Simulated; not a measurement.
## SnSeS (model structure): convergence and level of theory in optics

Settings are changed, step by step, from a base run on SnSeS (model structure). The structure is a model built here, which may or may not match a known phase.

Calculated with an electronic-structure code; DFT, PBE, plane-wave PAW, default files, scalar-relativistic, independent-particle optical response without local fields.

### 1. Set-up

The cell holds 3 atoms: 1 Sn, 1 Se and 1 S. Cell: a = 3.317 Å, b = 3.317 Å, c = 29.354 Å, α = 90.0°, β = 90.0°, γ = 120.0°. All Ti replaced by Sn in a single layer of TiSeS. Vacuum lies along c. The height across the vacuum is the one that the program set for its solve, not the one typed.

### 2. Relaxation

Spectra hang on bond lengths, so the cell is first brought to its minimum.

This step: DFT, PBE, plane-wave PAW, default files, scalar-relativistic, relaxation.

Contents of input.yaml:

```yaml
crystal:
  lattice:
    - [3.31702573, 0.0, 0.0]
    - [-1.65851287, 2.87262855, 0.0]
    - [0.0, 0.0, 18.92030911]
  atoms:
    - { symbol: Sn, position: [0.0, 0.0, 0.49346447] }
    - { symbol: Se, position: [0.66666667, 0.33333333, 0.57338539] }
    - { symbol: S, position: [0.33333333, 0.66666667, 0.42661461] }
  periodic: [true, true, false]
kpoints:
  mp_grid: { grid: [8, 8, 1] }
scf:
  occupations: { method: fermi_dirac, width: 0.05 }
hamiltonian:
  xc: pbe
  pseudopotentials: { kind: paw }
output:
  forces: true
  stress: true
relax:
  f_tol: 0.02
  max_steps: 50
  cell: {}
```

The run is started by

```sh
> dft run input.yaml --threads 4 --pin off --max-ram 8192MiB --backend cpu --events-out ev --progress --plain --runs-dir out
```

Numbers of over 12 decimals in the logs are rounded to 6 here.

The program printed:

```text
[...]
F+E_penalty+E_count = -12396.38999029 eV   max|allowed force component| = 4.918e-3 eV/Å   (the final SCF, on the basis selected at the relaxed cell)
  cell:  # Å, volume = 364.1692 Å³
    - [3.784891, 3.293926723433142e-9, 0]
    - [-1.892446, 3.277812, 0]
    - [0, 0, 29.353897]
  atoms:
    - { symbol: Sn, position: [-1.943685556166281e-19, 1.9436855561662993e-19, 0.319095] }
    - { symbol: Se, position: [0.666667, 0.333333, 0.374107] }
    - { symbol: S, position: [0.333333, 0.666667, 0.269423] }
[key lines of the parts left out:]
SCF converged after 8 iterations
Free energy (F): -12396.389990 eV
Fermi energy:    -5.745853 eV
P = ½ c Tr σ = 0.0185 N/m
```

Wall time 16 s (4 threads of Arm Neoverse V2, shared host); peak memory 0.61 GiB; 58 s of CPU time.

With the open boundary the program solves in a cell lengthened to 29.4 Å along the normal; volumes below are of that cell.

Relaxation path:

```
step  energy less that of the first step (eV)  largest force component (eV/Å)  volume (Å³)
   1                                   0.0000                          6.3894       279.70
   2                                  -1.8490                          1.8447       290.81
   3                                  -2.5923                          0.8149       319.73
   4                                  -2.8858                          0.2144       349.00
   5                                  -2.9139                          0.0423       360.40
   6                                  -2.9147                          0.0049       363.15
  7*                                  -2.9260                          0.0112       363.15
   8                                  -2.9261                          0.0049       364.17
  9*                                  -2.9262                          0.0049       364.17
```

Relaxation steps marked * repeat the geometry before them on a plane-wave basis chosen anew for their cell, so energy and pressure can jump there.

The run keeps the 6 symmetry operations that it works with, so distortions that break them were not tested.

```
cell as run  before  after   change
      a (Å)   3.317  3.785  +14.1 %
      b (Å)   3.317  3.785  +14.1 %
```

The atoms that moved most (Å, along periodic axes as changes of fractional coordinates times the final cell, across vacuum about the mean position):

```
atom     dx     dy      dz  length
  S3  0.000  0.000  -0.163   0.163
 Se2  0.000  0.000   0.133   0.133
 Sn1  0.000  0.000   0.030   0.030
```

Final coordinates:

```xyz
3
Lattice="3.7849 0.0000 0.0000 -1.8924 3.2778 0.0000 0.0000 0.0000 29.3539" Properties=species:S:1:pos:R:3
Sn    0.0000    0.0000    9.3667
Se    1.8924    1.0926   10.9815
S     0.0000    2.1852    7.9086
```

The relaxation ends with a largest force component of 0.0049 eV/Å.

### 3. Spectrum

The spectrum is a sum over vertical transitions between filled and empty bands at the fixed density, so many empty bands are needed.

This step: DFT, PBE, plane-wave PAW, default files, scalar-relativistic, independent-particle optical response without local fields.

Contents of input.yaml:

```yaml
crystal:
  lattice:
    - [3.7848912485, 3.3e-09, 0.0]
    - [-1.8924456271, 3.2778119701, 0.0]
    - [0.0, 0.0, 29.3538970518]
  atoms:
    - { symbol: Sn, position: [0.0, 0.0, 0.3190947777] }
    - { symbol: Se, position: [0.6666666667, 0.3333333333, 0.3741074809] }
    - { symbol: S, position: [0.3333333333, 0.6666666667, 0.2694232275] }
  periodic: [true, true, false]
kpoints:
  mp_grid: { grid: [7, 7, 1] }
scf:
  occupations: { method: fixed }
hamiltonian:
  xc: pbe
  pseudopotentials: { kind: paw }
output:
  optics:
    e_range: [0, 15]
    de: 0.05
    sigma: 0.1
    nscf_kmesh: { grid: [18, 18, 1] }
    bands: { spectra_wanted_up_to: 15 }
```

The program printed:

```text
[...]
Crystal: 3 atoms, lattice volume = 364.169 Å³
Basis set: ecut = 420 eV, 7107 PW (Γ)
Bands: 22, of which v1, the nominal top of the filled ones, is band 18 counted from 1 (17 counted from 0)
[...]
k-points: 8 of 49 (time reversal used)
[...]
SCF 1 converged in 13 iterations: F = -12396.388000 eV  dr2 = 4.51e-12
[...]
SCF converged after 13 iterations
Free energy (F): -12396.388000 eV
[...]
Fermi energy:    -6.244306 eV
[...]
(head of the table of spectra)
# eps_inf(xx yy zz) = 2.941189 2.941189 2.317131
# eps_inf_bands = all
# eps_inf_summed_bands(xx yy zz) = 2.924189 2.924189 2.299954
# eps_inf_completed(xx yy zz) = 2.941189 2.941189 2.317131
# k_sum = mesh_cells
# eps2_relative_error = 0.0010
# eps_inf_relative_error = 0.0039
# f_sum_n_eff(xx yy zz) = 17.307507 17.307507 17.247199 of n_electrons = 36.000000
# f_sum_n_eff_momentum_only(xx yy zz) = 16.939263 16.939263 16.869244
# n_bands = 77
# n_bands_set_by = photon_energy
# valid_up_to_ev = 21.479511
# evaluated_top_ev = 70.350000
# all_electron_strengths = true
# band_completion = completed
# lanczos_steps = 6
# wanted_up_to_ev = 15.000000
# change_inside_cells = 0.0001 (estimated)
```

Elapsed: 86 s, on 4 threads; peak memory 1.5 GiB; 5.5 min of CPU time.

Read-outs, printed or worked out from the files:

```
static polarisability along x                         : 4.534 Å
onset (0.5 % absorbance, or the direct gap if higher) : 1.414 eV
strongest absorbance peak                             : 4.694 eV
peak absorbance                                       : 24.52 %
least direct gap on the mesh                          : 1.365 eV
bands summed                                          : 77
spectra valid up to                                   : 21.48 eV
program's estimate of the k-sum error in Im epsilon   : 0.1 %
electrons in the f-sum                                : 17.31
```

The absorbance of the free sheet, E ∥ x or y has structure finer than the step of the table below, so its rows give means over 0.5 eV, whole bins alone (the curve runs from 0 to 15 eV). Peaks (eV: height): 3.65: 20.9, 4.70: 24.5, 6.40: 17.6, 8.60: 14.2.

Absorbance of the free sheet, E ∥ x or y against photon energy; means over each step:

```
photon energy (eV)  absorbance of the free sheet, E ∥ x or y (%)
               1.0                                       0.00210
               1.5                                         0.753
               2.0                                          2.02
               2.5                                          3.29
               3.0                                          4.64
               3.5                                          15.9
               4.0                                          13.6
               4.5                                          16.8
               5.0                                          16.6
               5.5                                          13.2
               6.0                                          15.0
               6.5                                          15.6
               7.0                                          7.77
               7.5                                          5.52
               8.0                                          6.14
               8.5                                          11.5
               9.0                                          10.3
               9.5                                          7.12
              10.0                                          6.23
              10.5                                          4.71
              11.0                                          5.00
              11.5                                          5.15
              12.0                                          4.52
              12.5                                          4.48
              13.0                                          3.69
              13.5                                          3.54
              14.0                                          2.88
              14.5                                          2.59
```

### 4. Sum at the mesh points, 17×17×1

How good is the plain sum over mesh points?

input.yaml: that of step 3 with these lines changed.

```diff
@@ -22,3 +22,4 @@
     sigma: 0.1
-    nscf_kmesh: { grid: [18, 18, 1] }
+    nscf_kmesh: { grid: [17, 17, 1] }
+    kdotp_interpolation: "off"
     bands: { spectra_wanted_up_to: 15 }
```

The program printed:

```text
[...]
Crystal: 3 atoms, lattice volume = 364.169 Å³
Basis set: ecut = 420 eV, 7107 PW (Γ)
Bands: 22, of which v1, the nominal top of the filled ones, is band 18 counted from 1 (17 counted from 0)
[...]
k-points: 8 of 49 (time reversal used)
[...]
SCF 1 converged in 13 iterations: F = -12396.388000 eV  dr2 = 4.51e-12
[...]
SCF converged after 13 iterations
Free energy (F): -12396.388000 eV
[...]
Fermi energy:    -6.244306 eV
[...]
(head of the table of spectra)
# eps_inf(xx yy zz) = 2.942274 2.942274 2.317177
# eps_inf_bands = all
# eps_inf_summed_bands(xx yy zz) = 2.925285 2.925285 2.299993
# eps_inf_completed(xx yy zz) = 2.942274 2.942274 2.317177
# k_sum = mesh_points (output.optics.kdotp_interpolation: off)
# eps_inf_relative_error = 0.0013
# f_sum_n_eff(xx yy zz) = 17.309284 17.309284 17.246807 of n_electrons = 36.000000
# f_sum_n_eff_momentum_only(xx yy zz) = 16.941073 16.941073 16.869727
# n_bands = 77
# n_bands_set_by = photon_energy
# valid_up_to_ev = 21.562376
# evaluated_top_ev = 70.000000
# all_electron_strengths = true
# band_completion = completed
# lanczos_steps = 6
# wanted_up_to_ev = 15.000000
```

Run time: 51 s. Hardware: 4 threads; peak memory 1.2 GiB; 3.3 min of CPU time.

This step gave:

| Quantity | Value |
| --- | --- |
| static polarisability along x | 4.537 Å |
| least direct gap on the mesh | 1.378 eV |
| spectra valid up to | 21.56 eV |

The sum runs over mesh points 0.11 Å⁻¹ apart with no interpolation, so peaks are partly noise of the mesh and static values carry its error.

The absorbance of the free sheet has structure finer than the step of the table below, so its rows give means over 0.5 eV, whole bins alone (the curve runs from 0 to 15 eV). Peaks (eV: height): base run 3.65: 20.9, 4.70: 24.5, 6.40: 17.6, 8.60: 14.2; sum at the mesh points, 17×17×1 3.65: 22.1, 4.35: 17.5, 4.65: 21.2, 4.90: 24.0, 6.35: 17.9, 8.60: 15.4, 9.95: 8.75.

The runs together. Table of absorbance of the free sheet by photon energy; means over each step:

```
photon energy (eV)  base run (%)  sum at the mesh points, 17×17×1 (%)
               0.5             0                                    0
               1.0       0.00210                              0.00384
               1.5         0.753                                0.784
               2.0          2.02                                 2.06
               2.5          3.29                                 3.05
               3.0          4.64                                 4.74
               3.5          15.9                                 15.9
               4.0          13.6                                 12.7
               4.5          16.8                                 17.3
               5.0          16.6                                 16.9
               5.5          13.2                                 13.7
               6.0          15.0                                 14.3
               6.5          15.6                                 15.8
               7.0          7.77                                 7.66
               7.5          5.52                                 5.55
               8.0          6.14                                 6.23
               8.5          11.5                                 11.6
               9.0          10.3                                 10.3
               9.5          7.12                                 6.56
              10.0          6.23                                 6.79
              10.5          4.71                                 4.37
              11.0          5.00                                 5.19
              11.5          5.15                                 4.97
              12.0          4.52                                 4.46
              12.5          4.48                                 4.52
              13.0          3.69                                 3.70
              13.5          3.54                                 3.56
              14.0          2.88                                 2.90
              14.5          2.59                                 2.53
```

The static polarisability hardly moves (4.534 to 4.537 Å) and the least direct gap goes from 1.37 to 1.38 eV, in 59 % of the base run's time.

### 5. Norm-conserving files

Norm-conserving potentials need a higher cutoff and treat the core region otherwise than PAW, so they check the potentials.

This step: DFT, PBE, plane waves, norm-conserving files, scalar-relativistic, independent-particle optical response without local fields.

input.yaml: that of step 4 with these lines changed.

```diff
@@ -16,3 +16,3 @@
   xc: pbe
-  pseudopotentials: { kind: paw }
+  pseudopotentials: { kind: nc }
 output:
@@ -22,4 +22,3 @@
     sigma: 0.1
-    nscf_kmesh: { grid: [17, 17, 1] }
-    kdotp_interpolation: "off"
+    nscf_kmesh: { grid: [18, 18, 1] }
     bands: { spectra_wanted_up_to: 15 }
```

The program printed:

```text
[...]
Crystal: 3 atoms, lattice volume = 364.169 Å³
Basis set: ecut = 1170.089609 eV, 33139 PW (Γ)
Bands: 22, of which v1, the nominal top of the filled ones, is band 18 counted from 1 (17 counted from 0)
[...]
k-points: 8 of 49 (time reversal used)
[...]
SCF 1 converged in 10 iterations: F = -5807.415084 eV  dr2 = 1.92e-8
[...]
SCF converged after 10 iterations
Free energy (F): -5807.415084 eV
[...]
Fermi energy:    -6.250527 eV
[...]
(head of the table of spectra)
# eps_inf(xx yy zz) = 2.943687 2.943687 2.319549
# eps_inf_bands = all
# eps_inf_summed_bands(xx yy zz) = 2.924022 2.924022 2.299718
# eps_inf_completed(xx yy zz) = 2.943687 2.943687 2.319549
# k_sum = mesh_cells
# eps2_relative_error = 0.0010
# eps_inf_relative_error = 0.0040
# f_sum_n_eff(xx yy zz) = 17.925406 17.925406 17.853467 of n_electrons = 36.000000
# f_sum_n_eff_momentum_only(xx yy zz) = 19.032046 19.032046 18.988394
# n_bands = 77
# n_bands_set_by = photon_energy
# valid_up_to_ev = 21.524172
# evaluated_top_ev = 70.450000
# band_completion = completed
# lanczos_steps = 10
# wanted_up_to_ev = 15.000000
# change_inside_cells = 0.0001 (estimated)
```

The job ended after 6.7 min (4 threads; peak memory 4.4 GiB).

Read-outs, printed or worked out from the files:

```
static polarisability along x                         : 4.540 Å
onset (0.5 % absorbance, or the direct gap if higher) : 1.411 eV
strongest absorbance peak                             : 4.692 eV
peak absorbance                                       : 24.45 %
least direct gap on the mesh                          : 1.364 eV
spectra valid up to                                   : 21.52 eV
electrons in the f-sum                                : 17.93
```

The absorbance of the free sheet has structure finer than the step of the table below, so its rows give means over 0.5 eV, whole bins alone (the curve runs from 0 to 15 eV). Peaks (eV: height): base run 3.65: 20.9, 4.70: 24.5, 6.40: 17.6, 8.60: 14.2; norm-conserving files 3.65: 20.9, 4.70: 24.4, 6.40: 17.4, 8.60: 14.2.

The runs together. Absorbance of the free sheet against photon energy; means over each step:

```
photon energy (eV)  base run (%)  norm-conserving files (%)
               1.0       0.00210                    0.00225
               1.5         0.753                      0.773
               2.0          2.02                       2.04
               2.5          3.29                       3.31
               3.0          4.64                       4.62
               3.5          15.9                       15.9
               4.0          13.6                       13.5
               4.5          16.8                       16.8
               5.0          16.6                       16.5
               5.5          13.2                       13.2
               6.0          15.0                       15.0
               6.5          15.6                       15.5
               7.0          7.77                       7.69
               7.5          5.52                       5.50
               8.0          6.14                       6.09
               8.5          11.5                       11.4
               9.0          10.3                       10.3
               9.5          7.12                       7.10
              10.0          6.23                       6.22
              10.5          4.71                       4.68
              11.0          5.00                       4.96
              11.5          5.15                       5.11
              12.0          4.52                       4.47
              12.5          4.48                       4.44
              13.0          3.69                       3.67
              13.5          3.54                       3.53
              14.0          2.88                       2.87
              14.5          2.59                       2.56
```

The static polarisability hardly moves (4.534 to 4.540 Å), the least direct gap hardly moves (1.365 to 1.364 eV), the onset stays at 1.41 eV and the strongest peak stays at 4.69 eV, at 4.7 times the base run's time.

### 6. Cost and result

Times are for 4 threads of Arm Neoverse V2, shared host. The series side by side:

```
no.                                                run  least direct gap on the mesh (eV)  static polarisability along x (Å)     time  memory (GiB)
  1                                           spectrum                              1.365                              4.534     86 s           1.5
  2  sum at the mesh points, 17×17×1 (k not converged)                              1.378                              4.537     51 s           1.2
  3                              norm-conserving files                              1.364                              4.540  6.7 min           4.4
```

### 7. What came out

| Property | Result |
| --- | --- |
| static polarisability along x | 4.53 Å |
| onset (0.5 % absorbance, or the direct gap if higher) | 1.41 eV |
| strongest absorbance peak | 4.69 eV |
| peak absorbance | 24.5 % |

The static polarisability changes by under 1 % in “norm-conserving files” and “sum at the mesh points, 17×17×1”. In the base run the highest peak of the absorbance is 24.5 % of normally incident light, at 4.69 eV (E ∥ x, up to 15 eV). Excitons and phonon-assisted transitions are missing, and so are local fields; PBE gaps are as a rule too small, which pulls the onset down and the polarisability up. In the base run ε includes the program's bounded estimate of what the bands above those summed add. Spin-orbit coupling is left out although heavy atoms are present. In the base run the cell is 29.4 Å high, and the in-plane polarisability is (ε − 1) times that height over 4π; a run in another cell uses its own height.

[Logs are printed without paths, hosts, clocks, repeated set-up lines and the standing remarks that a program may print on its own settings, such as how far it seeks lower states.]

[Hosts, paths, dates, database ids (printed as entryN), source tags and the programs' standing remarks are cut or masked in the printed files.]
